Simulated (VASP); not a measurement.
# Gap lost by screening long-range exchange in fluorite CdF₂: from a global hybrid to HSE06

## Problem

Cadmium fluoride in the fluorite structure is a wide-gap ionic crystal that, unusually for a fluoride, can be made n-type. Calculated donor levels are placed against its band edges, so the choice of hybrid functional matters. A global hybrid mixes a share $\alpha$ of exact exchange into a semilocal functional at all distances. HSE keeps the exact exchange at short range only, through the split

$$\frac1r=\frac{\operatorname{erfc}(\omega r)}{r}+\frac{\operatorname{erf}(\omega r)}{r},$$

and treats the second part semilocally. How much of the global hybrid's gap opening is lost?

| quantity | symbol | value | unit | origin |
| --- | --- | --- | --- | --- |
| k-point mesh of the calculation | $\mathbf{k}$ | 5×5×5 | – | setting of the run |
| k-point mesh of the PBE run | $\mathbf{k}_0$ | 5×5×5 | – | setting of the run |
| band edges (indirect gap): valence top, conduction bottom (fractional k) | $\mathbf{k}_v, \mathbf{k}_c$ | (0.5, 0.25, 0.75), (0, 0, 0) | – | computed [1] |
| PBE gap | $E_g(0)$ | 3.068 | eV | computed [1] |
| share of exact exchange in the global hybrid | $\alpha_g$ | 0.25 | – | setting of the run |
| gap of that global hybrid | $E_g(\alpha_g)$ | 5.911 | eV | computed [2] |
| share of short-range exact exchange in HSE | $\alpha$ | 0.25 | – | setting of the run |
| range parameter of HSE06 | $\omega_6$ | 0.2 | 1/Å | setting of the run |
| computed HSE06 gap, used from here on to size the hole | $E_g^{HSE06}$ | 5.187 | eV | computed [3] |
| electronic dielectric constant, mean (field response) | $\varepsilon_\infty$ | 2.799 | – | computed [1] |
| functional and k mesh of the field response | $\mathbf{k}_\varepsilon$ | PBE, 7×7×7 | – | setting of the run |

[1] Computed: VASP 6.6.1, plane waves and PAW, Kohn-Sham DFT, PBE.

[2] Computed: VASP 6.6.1, plane waves and PAW, Kohn-Sham DFT, PBE0.

[3] Computed: VASP 6.6.1, plane waves and PAW, Kohn-Sham DFT, HSE06.

Constants: $e^2/4\pi\varepsilon_0$ = 14.4 eV Å; $a_B$ = 0.52918 Å.

1. Find an upper limit to the loss from the value of the long-range interaction at small distance, and estimate the HSE06 gap.
2. Use the computed HSE06 gap to find what share of this limit occurs, and express it as the width of a Gaussian exchange hole.
3. A bulk insulator screens long-range exchange to $1/\varepsilon_\infty$, not to zero. Estimate the gap of a global hybrid with that share.

## Solution

### The gap and the share of exact exchange

In generalised Kohn–Sham theory the global hybrid adds $\alpha(\hat V_x^{\text{exact}}-v_x^{\text{PBE}})$ to the PBE Hamiltonian. With the orbitals held fixed, first-order perturbation theory makes the gap linear in $\alpha$:

$$E_g(\alpha)=E_g(0)+\alpha\,\frac{dE_g}{d\alpha}.$$

The PBE and PBE0 gaps give the slope

$$\frac{dE_g}{d\alpha}=\frac{5.911-3.068}{0.2500}\ \text{eV}=11.37\ \text{eV}.$$

At HSE's share the line gives

$$E_g^{\text{glob}}=3.068\ \text{eV}+0.2500\times11.37\ \text{eV}=5.910\ \text{eV}.$$

Since the two shares are equal, this is the PBE0 gap again, apart from rounding.

### A constant interaction acts on filled levels only

For $\omega r\ll1$ the long-range interaction tends to a constant,

$$\frac{\operatorname{erf}(\omega r)}{r}\to c=\frac{2\omega}{\sqrt\pi}.$$

Its exchange operator is $-c\,(e^2/4\pi\varepsilon_0)\,\rho(\mathbf r,\mathbf r')$, where $\rho$ is the density matrix of one spin. In an insulator $\rho$ projects on the filled states. Every filled level therefore falls by $c\,e^2/4\pi\varepsilon_0$, and the empty levels stay where they are.

The semilocal form behaves differently. For a hole much smaller than $1/\omega$, the long-range exchange energy of $N$ electrons is $-\tfrac12 c\,(e^2/4\pi\varepsilon_0)N$. As a functional of the density, this has the same derivative everywhere and shifts filled and empty levels alike. Its remaining effect on the gap is neglected.

The constant also sets an upper limit. At fixed orbitals, long-range exchange lowers a level $n$ by

$$\frac{e^2}{4\pi\varepsilon_0}\sum_j^{\text{filled}}\int\!\frac{d^3k}{(2\pi)^3}\,\frac{4\pi}{k^2}\,e^{-k^2/4\omega^2}\,\bigl|\langle j|e^{i\mathbf k\cdot\mathbf r}|n\rangle\bigr|^2 .$$

No term is negative, and by completeness the sum of the squared matrix elements is at most one. The integral over the interaction alone is $c$. No filled level can thus fall by more than the constant gives, and no empty level can rise. Hence

$$L^{\max}=\alpha\,\frac{e^2}{4\pi\varepsilon_0}\,\frac{2\omega}{\sqrt\pi}.$$

For HSE06,

$$L_6^{\max}=0.2500\times14.400\ \text{eV Å}\times\frac{2\times0.2000\ \text{Å}^{-1}}{\sqrt\pi}=0.8124\ \text{eV},$$

$$E_g^{06}=5.910\ \text{eV}-0.8124\ \text{eV}=5.098\ \text{eV}.$$

### The finite range of the exchange

If the hole has the Gaussian form $e^{-r^2/2\sigma^2}$, the integrand gains a factor $e^{-k^2\sigma^2/2}$, and the mean interaction becomes

$$\left\langle\frac{\operatorname{erf}(\omega r)}{r}\right\rangle=\frac{2\omega/\sqrt\pi}{\sqrt{1+2\omega^2\sigma^2}}.$$

The loss is then $qL^{\max}$ with $q=(1+2\omega^2\sigma^2)^{-1/2}$. From here on the computed HSE06 gap is an input:

$$q=\frac{5.910-5.187}{0.8124}=0.890,$$

$$\sigma=\frac1\omega\sqrt{\frac{1/q^2-1}{2}}=\frac{\sqrt{(1/0.890^2-1)/2}}{0.2000\ \text{Å}^{-1}}=1.8\ \text{Å},$$

or about 3.4 Bohr radii.

### A share set by the dielectric constant

With $\alpha=1/\varepsilon_\infty$ the straight line gives

$$E_g^{1/\varepsilon}=3.068\ \text{eV}+\frac{11.37\ \text{eV}}{2.799}=7.130\ \text{eV}.$$

| step | symbol | value | unit |
| --- | --- | --- | --- |
| slope of the gap with the share | $dE_g/d\alpha$ | 11.37 | eV |
| global-hybrid gap at HSE's share | $E_g^{glob}$ | 5.910 | eV |
| largest loss | $L_6^{\max}$ | 0.8124 | eV |
| HSE06 gap with the largest loss | $E_g^{06}$ | 5.098 | eV |
| share of the largest loss that occurs | $q$ | 0.890 | – |
| effective range of the exchange at the two edges that this implies, read as a Gaussian width | $\sigma$ | 1.8 | Å |
| gap of a global hybrid with share 1/ε∞ | $E_g^{1/\varepsilon}$ | 7.130 | eV |

| quantity | estimate | reference | unit | estimate less reference |
| --- | --- | --- | --- | --- |
| HSE06 gap with the largest loss, against the HSE06 calculation | 5.098 | 5.187 (a) | eV | −0.089 (−1.7 %) |
| gap at share 1/ε∞, against that calculation | 7.130 | 7.182 (b) | eV | −0.052 (−0.7 %) |

(a) Full calculation, as in [3].

(b) Full calculation: VASP 6.6.1, plane waves and PAW, Kohn-Sham DFT, PBE-EpsX.

### What the comparison shows

The references are hybrid-functional calculations, so the comparison tests the model against its parent theory. The limit puts the loss at roughly 29 % of the global hybrid's opening. The computed loss is 0.723 eV, or about 25 %.

The estimated HSE06 gap is too low by 0.089 eV, on the side that an upper limit to the loss requires. The 1.7 % flatters the model, because most of the gap came in with the PBE0 value. The loss itself is overestimated by about 12 %.

With the semilocal part counted, the constant would split the loss evenly between a lower valence edge and a higher conduction edge in the global hybrid. In the full calculations the valence edge moves by almost exactly its half, and nearly all of the shortfall appears at the conduction edge, which rises less. The fitted $\sigma$ absorbs the exchange lowering of that edge and any uneven semilocal shift, along with the finite hole. A limiting case shows that it is not a literal hole width. As $\omega\to\infty$, HSE becomes PBE and the loss must be the whole opening, nearly 3 eV. The Gaussian formula tends to $\alpha(e^2/4\pi\varepsilon_0)\sqrt{2/\pi}/\sigma$, only about 1.6 eV for this $\sigma$. The value of 1.8 Å is therefore an effective range at HSE06's $\omega$, and no evidence of spread-out, covalent valence states in this ionic fluoride.

It is also a soft number. Unscreened exchange converges slowly on a $5\times5\times5$ mesh, and the treatment of its Coulomb singularity shifts the filled levels just as a constant interaction does. An error of 0.05 eV in the PBE0 gap would move $q$ by about 0.06, more than half of its distance from one.

The second estimate tests linearity beyond the fitted interval, and falls short by 0.052 eV. The computed gap thus rises slightly faster than the line. The full calculations show that both edges contribute about equally: the valence edge falls and the conduction edge rises a little faster than in proportion to the share, while the charge near the fluorine nuclei grows slightly. With so small a dielectric constant, the share $1/\varepsilon_\infty$ is about 0.36, above the 0.25 of PBE0. The gap that HSE06 gives up in CdF₂ is therefore not removed by the crystal's own screening.

### Range of validity

The constant-interaction formula holds for $\omega\sigma\ll1$; here the product is about 0.4, and the correction is already visible. At larger $\omega$ the loss grows more slowly than $\omega$, and the shape of the hole and the semilocal exchange both matter.

The formula also needs a clear division into filled and empty states, with thermal energy far below the gap. Under heavy n-type doping the occupied conduction states enter $\rho$ and are lowered too, so the exchange must be worked out with the actual occupations. In a small-gap crystal the density matrix reaches further, and the constant ceases to be a good guide. In a metal there is no gap for it to shift, and unscreened exchange instead distorts the bands at the Fermi level.

Wall times in the study that this comes from, which may hold more runs than are used here (VASP, CdF2, 3 atoms, cutoff 520 eV), all on 4 MPI ranks of AMD EPYC 7R43 (Zen 3), shared host:

| run | level | k-mesh | wall time |
| --- | --- | --- | --- |
| SCF and bands | PBE | 5×5×5 | 31 s |
| SCF and bands | HSE06 | 5×5×5 | 19 min |
| dielectric response | PBE | 7×7×7 | 68 s |
| SCF and bands | – | 5×5×5 | 18 min |
| SCF and bands | PBE0 | 5×5×5 | 14 min |

[Starting structures of one or more of these runs were taken from the Crystallography Open Database.]
